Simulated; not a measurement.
**CaO (Fm-3m): V_O, q = +2**

Aim: the structure, spin and electronic states of V_O in CaO (Fm-3m) with charge +2. The model is a cell of 54 host atoms with 1 O taken out.

Calculated with an electronic-structure code; plane-wave PAW DFT, r2SCAN; relaxation and single points of a defect supercell at fixed charge in a uniform background.

## Step 1: The structure

The cell holds 53 atoms: 27 Ca and 26 O. Cell: a = 10.020 Å, b = 10.020 Å, c = 10.020 Å, α = 60.0°, β = 60.0°, γ = 60.0°. It derives from CaO (space group Fm-3m). Nearest the centre at fractional (0.500, 0.500, 0.500): Ca46 at 2.36 Å, Ca50 at 2.36 Å, Ca34 at 2.36 Å, Ca28 at 2.36 Å, Ca44 at 2.36 Å, Ca32 at 2.36 Å, O29 at 3.34 Å, O12 at 3.34 Å. The cell carries charge +2.

Structure file:

```xyz
53
Lattice="0.0000 7.0852 7.0852 7.0852 0.0000 7.0852 7.0852 7.0852 0.0000" Properties=species:S:1:pos:R:3 pbc="T T T"
Ca    0.0000    0.0000    0.0000
O     2.3617    2.3617    2.3617
Ca    2.3617    2.3617    0.0000
O     4.7235    4.7235    2.3617
Ca    4.7235    4.7235    0.0000
O     7.0852    7.0852    2.3617
Ca    2.3617    0.0000    2.3617
O     4.7235    2.3617    4.7235
Ca    4.7235    2.3617    2.3617
O     7.0852    4.7235    4.7235
Ca    7.0852    4.7235    2.3617
O     9.4469    7.0852    4.7235
Ca    4.7235    0.0000    4.7235
O     7.0852    2.3617    7.0852
Ca    7.0852    2.3617    4.7235
O     9.4469    4.7235    7.0852
Ca    9.4469    4.7235    4.7235
O    11.8086    7.0852    7.0852
Ca    0.0000    2.3617    2.3617
O     2.3617    4.7235    4.7235
Ca    2.3617    4.7235    2.3617
O     4.7235    7.0852    4.7235
Ca    4.7235    7.0852    2.3617
O     7.0852    9.4469    4.7235
Ca    2.3617    2.3617    4.7235
O     4.7235    4.7235    7.0852
Ca    4.7235    4.7235    4.7235
Ca    7.0852    7.0852    4.7235
O     9.4469    9.4469    7.0852
Ca    4.7235    2.3617    7.0852
O     7.0852    4.7235    9.4469
Ca    7.0852    4.7235    7.0852
O     9.4469    7.0852    9.4469
Ca    9.4469    7.0852    7.0852
O    11.8086    9.4469    9.4469
Ca    0.0000    4.7235    4.7235
O     2.3617    7.0852    7.0852
Ca    2.3617    7.0852    4.7235
O     4.7235    9.4469    7.0852
Ca    4.7235    9.4469    4.7235
O     7.0852   11.8086    7.0852
Ca    2.3617    4.7235    7.0852
O     4.7235    7.0852    9.4469
Ca    4.7235    7.0852    7.0852
O     7.0852    9.4469    9.4469
Ca    7.0852    9.4469    7.0852
O     9.4469   11.8086    9.4469
Ca    4.7235    4.7235    9.4469
O     7.0852    7.0852   11.8086
Ca    7.0852    7.0852    9.4469
O     9.4469    9.4469   11.8086
Ca    9.4469    9.4469    9.4469
O    11.8086   11.8086   11.8086
```

Screening for the image-charge correction: ε∞ = 3.85, ε0 = 16.67, computed on the host (DFPT, PBEsol, on the r2SCAN cell), and a cell off the functional's own equilibrium shifts the ionic part.

The relaxed host is scaled by −1.5 % along all axes; the dielectric constants are those of the unstrained host.

The cell's shortest repeat is 10.0 Å.

## Step 2: Geometry, r2SCAN

Random displacements of about 0.05 Å break the site symmetry at the start, so that the relaxation can reach a distorted minimum if there is one. Forces are taken at one point at (¼, ¼, ¼). The cell holds 2 electrons fewer than the neutral one, with a uniform background that keeps it neutral on the whole.

Contents of qp2.relax/input.yaml:

```yaml
crystal:
  lattice:
    - [0.0, 2.361727, 2.361727]
    - [2.361727, 0.0, 2.361727]
    - [2.361727, 2.361727, 0.0]
  atoms:
    - { symbol: Ca, position: [0.0, 0.0, 0.0] }
    - { symbol: O, position: [0.5, 0.5, 0.5] }
  supercell: [3, 3, 3]
  defects: [{ vacancy: 27 }]
total_charge: 2
basis:
  ecutwfc: 500
  xc_grid: 2
hamiltonian:
  xc: r2scan
  pseudopotentials: { kind: paw, paw: { folder: soft_1 } }
kpoints:
  mp_grid: { grid: [1, 1, 1], shift: [0.25, 0.25, 0.25] }
scf:
  occupations: { method: fixed }
  max_iter: 60
output:
  forces: true
  charged_corrections: { epsilon: 3.85, static_epsilon: 16.67 }
relax:
  f_tol: 0.02
  max_steps: 80
  random_displacement: { amplitude: 0.05, seed: 980 }
checkpoint:
  write: "../qp2.relax.run"
  compress: false
  write_wavefunctions: true
  write_every: 100000
```

Started as:

```console
dft run input.yaml --threads 4 --pin off --max-ram 15073MiB --backend cpu --events-out ev --progress --plain --runs-dir out
```

Numbers of over 12 decimals in the logs are rounded to 6 here.

Output:

```text
[... repeated set-up lines and file paths are left out, and long positions are rounded to six places ...]
Engine: dft, aarch64-unknown-linux-gnu
Pseudopotentials: kind: paw
Pseudopotential: Ca, paw, valence charge 10, recommended cutoff 500 eV (meta_gga), soft_1/Ca.paw
Pseudopotential: O, paw, valence charge 6, recommended cutoff 500 eV (meta_gga), soft_1/O.paw
Functional definition: r2SCAN
  parameter k0 = 0.174
  parameter k1 = 0.065
  parameter a1 = 4.9479
  exchange = r2scan_x(k0 = k0, k1 = k1, a1 = a1)
  correlation = r2scan_c
Crystal: 53 atoms, lattice volume = 711.349 Å³
Basis set: ecut = 500 eV, 18149 PW (Γ), exchange–correlation on 150×150×150 points (8 copies of the dense FFT grid, shifted against one another)
Bands: 265, of which v1, the nominal top of the filled ones, is band 212 counted from 1 (211 counted from 0)
Symmetry: 1 space group operations
k-points: 1
Non-local potential: Ca, projectors of the file, l = 0: 3, l = 1: 2, l = 2: 2
Non-local potential: O, projectors of the file, l = 0: 2, l = 1: 2, l = 2: 1
PAW form: soft (Blöchl's): semilocal exchange-correlation on the pseudo side does not see the compensation charge
PAW frozen core: Ca, regenerated for the run's functional (the file was generated under x = pbe(κ = 0.804, μ = 0.219515), c = pbe(β = 0.066725))
PAW frozen core: O, regenerated for the run's functional (the file was generated under x = pbe(κ = 0.804, μ = 0.219515), c = pbe(β = 0.066725))
PAW one-centre angular grid: Ca, 302 points (default); XC on 160 Gauss nodes
PAW one-centre angular grid: O, 302 points (default); XC on 160 Gauss nodes
Initial density: superposition of atomic densities (chi_scale 0.1, normalization cell, long waves kept (reshape's long-wave potential 0.33 eV rms))
Initial wavefunctions: pseudopotential atomic-orbital guess
Functional: x = r2scan, c = r2scan; τ floored in thin density (d = 2e-4 eV/Å³)
SCF iter   1: F=—  HF=-64089.578440 eV  |F-HF|=—  |Δ(HF+E_count)|=         —  Δρ=8.47e-2  dr2=4.61e1  dr2_τ=1.29e0  ethr=3.10e-3  ⟨swp⟩=5.0  Hψ=820  notcnv=0  defer=52
preconditioner: auto → Resta (q_TF=auto, 2.503 Å⁻¹)  ε∞=3.1  [insulator: Δε(μ)=0.737 eV  Ē_g=18.577 eV  n_scr=168 (ndim 8)  ℏωp=26.8 eV  f_vac=0.000  ε∞_Penn≈3.1]
SCF iter   2: F=—  HF=-64084.635953 eV  |F-HF|=—  |Δ(HF+E_count)|=    4.94e0  Δρ=3.70e-2  dr2=1.20e1  dr2_τ=1.35e0  ethr=3.10e-3  ⟨swp⟩=6.0  Hψ=517  notcnv=0  defer=51
SCF iter   3: F=—  HF=-64084.050285 eV  |F-HF|=—  |Δ(HF+E_count)|=   5.86e-1  Δρ=1.86e-2  dr2=2.51e0  dr2_τ=2.15e-1  ethr=2.83e-3  ⟨swp⟩=2.0  Hψ=354  notcnv=0  defer=48
SCF iter   4: F=—  HF=-64084.890463 eV  |F-HF|=—  |Δ(HF+E_count)|=   8.40e-1  Δρ=8.87e-3  dr2=6.56e-1  dr2_τ=2.40e-2  ethr=5.92e-4  ⟨swp⟩=4.0  Hψ=433  notcnv=0  defer=51
SCF iter   5: F=—  HF=-64084.932998 eV  |F-HF|=—  |Δ(HF+E_count)|=   4.25e-2  Δρ=3.83e-3  dr2=1.05e-1  dr2_τ=8.88e-3  ethr=1.55e-4  ⟨swp⟩=3.0  Hψ=408  notcnv=0  defer=51
SCF iter   6: F=—  HF=-64084.919019 eV  |F-HF|=—  |Δ(HF+E_count)|=   1.40e-2  Δρ=6.54e-4  dr2=3.59e-3  dr2_τ=1.95e-4  ethr=2.47e-5  ⟨swp⟩=6.0  Hψ=500  notcnv=0  defer=51
SCF iter   7: F=—  HF=-64084.919426 eV  |F-HF|=—  |Δ(HF+E_count)|=   4.07e-4  Δρ=2.75e-4  dr2=7.68e-4  dr2_τ=4.67e-5  ethr=8.47e-7  ⟨swp⟩=2.0  Hψ=452  notcnv=0  defer=51
SCF iter   8: F=—  HF=-64084.919411 eV  |F-HF|=—  |Δ(HF+E_count)|=   1.52e-5  Δρ=1.51e-4  dr2=1.91e-4  dr2_τ=1.23e-5  ethr=1.81e-7  ⟨swp⟩=2.0  Hψ=404  notcnv=0  defer=51
SCF iter   9: F=—  HF=-64084.919399 eV  |F-HF|=—  |Δ(HF+E_count)|=   1.21e-5  Δρ=5.37e-5  dr2=1.85e-5  dr2_τ=1.93e-6  ethr=4.52e-8  ⟨swp⟩=2.0  Hψ=404  notcnv=0  defer=51
SCF iter  10: F=-64084.919399 eV  HF=-64084.919399 eV  |F-HF|=6.48e-8  |Δ(HF+E_count)|=   2.88e-7  Δρ=1.29e-5  dr2=2.19e-6  dr2_τ=1.11e-7  ethr=2.36e-9  ⟨swp⟩=4.0  Hψ=740  notcnv=0
SCF 1 converged in 10 iterations: F = -64084.919399 eV  dr2 = 2.19e-6
  greatest PAW one-centre occupation: 0.995 electrons in one spin orbital (limit 2), on the Ca atom at site 16 (counted from 0), in its partial waves of l = 0
relax step   1: F+E_penalty+E_count = -64084.91939941 eV  Δ(F+E_penalty+E_count) = +0.000e0 eV  max|allowed force component| = 2.839e0 eV/Å  Δτ_max = 0.0000 Å  (10 SCF iters, dr2 threshold 1.00e-5 eV, accepted)
[... the SCF cycles and remarks between the steps are left out from here to the last step ...]
relax step   2: F+E_penalty+E_count = -64087.20796817 eV  Δ(F+E_penalty+E_count) = -2.289e0 eV  max|allowed force component| = 3.991e-1 eV/Å  Δτ_max = 0.1997 Å  (6 SCF iters, dr2 threshold 1.00e-4 eV, accepted)
relax step   3: F+E_penalty+E_count = -64087.38885295 eV  Δ(F+E_penalty+E_count) = -1.809e-1 eV  max|allowed force component| = 7.620e-2 eV/Å  Δτ_max = 0.0602 Å  (6 SCF iters, dr2 threshold 9.95e-6 eV, accepted)
SCF iter   1: F=—  HF=-64087.387875 eV  |F-HF|=—  |Δ(HF+E_count)|=         —  Δρ=6.05e-4  dr2=3.01e-3  dr2_τ=2.25e-2  ethr=4.45e-6  ⟨swp⟩=6.0  Hψ=727  notcnv=0  defer=50
SCF iter   2: F=—  HF=-64087.393003 eV  |F-HF|=—  |Δ(HF+E_count)|=   5.13e-3  Δρ=2.70e-4  dr2=5.22e-4  dr2_τ=7.04e-5  ethr=7.09e-7  ⟨swp⟩=2.0  Hψ=498  notcnv=0  defer=50
SCF iter   3: F=—  HF=-64087.392926 eV  |F-HF|=—  |Δ(HF+E_count)|=   7.77e-5  Δρ=1.27e-4  dr2=1.05e-4  dr2_τ=1.76e-5  ethr=1.23e-7  ⟨swp⟩=2.0  Hψ=401  notcnv=0  defer=49
SCF iter   4: F=—  HF=-64087.392894 eV  |F-HF|=—  |Δ(HF+E_count)|=   3.17e-5  Δρ=3.65e-5  dr2=6.16e-6  dr2_τ=9.35e-7  ethr=2.48e-8  ⟨swp⟩=2.0  Hψ=315  notcnv=0  defer=49
SCF iter   5: F=—  HF=-64087.392110 eV  |F-HF|=—  |Δ(HF+E_count)|=   7.84e-4  Δρ=7.02e-6  dr2=2.83e-7  dr2_τ=5.66e-8  ethr=1.45e-9  ⟨swp⟩=2.0  Hψ=405  notcnv=0  defer=49
SCF iter   6: F=-64087.392110 eV  HF=-64087.392110 eV  |F-HF|=1.27e-8  |Δ(HF+E_count)|=   8.96e-8  Δρ=3.52e-6  dr2=6.23e-8  dr2_τ=7.63e-9  ethr=2.36e-11  ⟨swp⟩=4.0  Hψ=714  notcnv=0
SCF 4 converged in 6 iterations: F = -64087.392110 eV  dr2 = 6.23e-8
relax step   4: F+E_penalty+E_count = -64087.39211011 eV  Δ(F+E_penalty+E_count) = -3.257e-3 eV  max|allowed force component| = 4.434e-3 eV/Å  Δτ_max = 0.0069 Å  (6 SCF iters, accepted)
NSCF: frozen V_eff on 1 k-points
the band table was solved once a step of the walk had ended and its energy, with any forces and stress, was formed, with the checks that follow a solve (1218 applications of the Hamiltonian). They found nothing against the state; [...]
iter 1 solved again at ethr=1.48e-11 eV; its pass at ethr=3.10e-3 eV (dr2=6.28e-8 eV) is discarded
SCF iter   1: F=—  HF=-64087.392110 eV  |F-HF|=—  |Δ(HF+E_count)|=         —  Δρ=3.52e-6  dr2=6.23e-8  dr2_τ=7.63e-9  ethr=1.48e-11  ⟨swp⟩=1.0  Hψ=736  notcnv=0
SCF iter   2: F=-64087.392110 eV  HF=-64087.392110 eV  |F-HF|=5.24e-9  |Δ(HF+E_count)|=   4.93e-9  Δρ=1.55e-6  dr2=1.20e-8  dr2_τ=2.35e-9  ethr=1.47e-11  ⟨swp⟩=3.0  Hψ=585  notcnv=0
SCF 5 converged in 2 iterations: F = -64087.392110 eV  dr2 = 1.20e-8
NSCF: frozen V_eff on 1 k-points
the band table was solved once a step of the walk had ended and its energy, with any forces and stress, was formed, with the checks that follow a solve (863 applications of the Hamiltonian). They found nothing against the state; [...]
SCF converged after 2 iterations
Free energy (F): -64087.392110 eV
Harris-Foulkes:  -64087.392110 eV  (|F-HF|=5.24e-9)
Internal energy: -64087.392110 eV  (E = F + TS)
E sigma→0 (E₀):  -64087.392110 eV
Fermi energy:    7.831433 eV
--- Per-component energies (eV) ---
  E_band       = -2824.151689
  E_kinetic    = 11373.439772
  E_local      = -23830.868027  (includes V_loc(G=0)·N_el)
  E_nonlocal   = 3765.693612
  E_hartree    = 8020.255560
  E_xc         = -5328.618446
  E_vxc        = -7585.015276  (∫ρ·V_xc dr)
  E_paw        = -27805.309287  (= ΣΔE_a)
  E_vpaw       = -3051.809973  (= ΣTr[D̂ρ^β])
  E_aug_tail   = 0.007263  (compensation charges beyond the density's cutoff)
  E_vtau       = 463.888099  (kinetic-family band-sum trace: ∫τ·v_τ [+ j·A + Jᵃ·Aᵃ] dr)
  E_ewald      = -30275.204118
  E_core_change = -6.788439  (= ΣΔE_core)
  E_smearing   = -0.000000  (= −TS)
  E_closure    = 0.000000  (closes the sum)
  E_deformation_potential = 40.153360  (in the stress; not in F)
  Σ components = -64087.392110   (vs F -64087.392110, Δ=0.00e0)
--- Forces (eV/Å), atoms counted from 1 ---
  atom   1  Ca     0.00173604    -0.00030467    -0.00110929
  atom   2  O     -0.00000153     0.00037619    -0.00029141
  [... 9 atoms left out ...]
  atom  12  O      0.00178872     0.00109797     0.00094533
  [... 3 atoms left out ...]
  atom  16  O      0.00077909     0.00031134     0.00040691
  [... 11 atoms left out ...]
  atom  28  Ca    -0.00250307     0.00014688     0.00255998
  atom  29  O      0.00003406    -0.00029422     0.00122821
  [... 1 atom left out ...]
  atom  31  O      0.00098142     0.00028015     0.00007598
  atom  32  Ca    -0.00082374     0.00385703     0.00009421
  [... 1 atom left out ...]
  atom  34  Ca    -0.00182454    -0.00025877     0.00055626
  [... 9 atoms left out ...]
  atom  44  Ca     0.00456683    -0.00119059    -0.00042376
  [... 1 atom left out ...]
  atom  46  Ca    -0.00144565    -0.00330071    -0.00066044
  [... 3 atoms left out ...]
  atom  50  Ca    -0.00019678    -0.00073630    -0.00357277
  [... 3 atoms left out ...]
  max |Σ_I F_I| component: 1.30e-2 eV/Å
--- Charged-cell corrections in eV (Makov–Payne, q = +2.000 e, ε = 16.670) ---
  F (periodic)     = -64087.392110  (uncorrected; the corrections below are reported, never added to it)
  E_corr1          = +0.558974  (monopole, q²α_M/2εL)
  F Makov-Payne    = -64086.833136  (F + E_corr1; no measured alignment; for a localised charge, not one spread in a band: unchecked)
  no potential alignment in this run, which stands beside a crystal: run the host's input off dft write-host-input, and read the two finished runs by dft place-levels (neither reads a slab, a wire or a sheet, whose cell leaves a vacuum)
--- Band table (eV) ---
  k-point 0: bands = ["-31.1038", "-31.0811", "-31.0784", "-31.0783", [... 257 left out ...] "16.4274", "16.5168", "16.5169", "16.5962"]
--- Relaxed structure (4 steps of the walk, 4 accepted, 0 SCFs on fresh bases) ---
  F+E_penalty+E_count = -64087.39211011 eV   max|allowed force component| = 4.434e-3 eV/Å
  atoms:
    - { symbol: Ca, position: [0.000179, 4.769069047902129e-5, 0.000116] }
    - { symbol: O, position: [0.166293, 0.166193, 0.166292] }
    [... 9 atoms left out ...]
    - { symbol: O, position: [0.172573, 0.500027, 0.827694] }
    [... 3 atoms left out ...]
    - { symbol: O, position: [0.172570, 0.827597, 0.500138] }
    [... 11 atoms left out ...]
    - { symbol: Ca, position: [0.321429, 0.321369, 0.678888] }
    - { symbol: O, position: [0.500110, 0.500026, 0.827636] }
    [... 1 atom left out ...]
    - { symbol: O, position: [0.500136, 0.827605, 0.172574] }
    - { symbol: Ca, position: [0.321436, 0.678787, 0.321442] }
    [... 1 atom left out ...]
    - { symbol: Ca, position: [0.321394, 0.678727, 0.678841] }
    [... 9 atoms left out ...]
    - { symbol: Ca, position: [0.678904, 0.321332, 0.321420] }
    [... 1 atom left out ...]
    - { symbol: Ca, position: [0.678832, 0.321311, 0.678852] }
    [... 3 atoms left out ...]
    - { symbol: Ca, position: [0.678849, 0.678746, 0.321390] }
    [... 3 atoms left out ...]
```

The job ended after 74 s (4 threads of Arm Neoverse V2, shared host; peak memory 1.8 GiB; 4.7 min of CPU time).

Relaxation path:

```
step  energy less that of the first step (eV)  largest force component (eV/Å)
   1                                   0.0000                          2.8392
   2                                  -2.2886                          0.3991
   3                                  -2.4695                          0.0762
   4                                  -2.4727                          0.0044
```

The atoms that moved most (Å, from the sites as typed, ahead of the random displacement, the mean shift of all atoms taken out):

```
atom      dx      dy      dz  length
Ca44  -0.171   0.000   0.000   0.171
Ca50   0.000   0.000   0.171   0.171
Ca46   0.000   0.171   0.000   0.171
Ca32   0.000  -0.171   0.000   0.171
Ca28   0.001   0.000  -0.170   0.170
Ca34   0.170   0.000   0.000   0.170
 O33  -0.042   0.000  -0.042   0.059
 O45   0.000  -0.042  -0.042   0.059
```

The largest force component ends at 0.0044 eV/Å, within the tolerance of 0.02 eV/Å. The energy fell by 2.47 eV, counted from the randomly displaced start.

Neighbours of the ideal centre at the end:

```
atom  distance (Å)
Ca32         2.530
Ca28         2.531
Ca44         2.531
Ca34         2.533
Ca50         2.534
Ca46         2.534
 O26         3.279
 O10         3.279
 O22         3.280
 O16         3.282
 O31         3.282
 O43         3.282
 O12         3.282
 O24         3.283
 O39         3.283
 O33         3.283
```

(Continued in part 2 of 2.)

[Logs are printed without paths, hosts, clocks, repeated set-up lines and the standing remarks that a program may print on its own settings, such as how far it seeks lower states.]

[Hosts, paths, dates, database ids (printed as entryN), source tags and the programs' standing remarks are cut or masked in the printed files.]

[A defect's name tells the site on which it was built; relaxed atoms can leave that site.]

[For some hosts the program warned that the k-mesh of the response run may be too coarse for force constants and the static dielectric constant; such warnings are not shown here.]
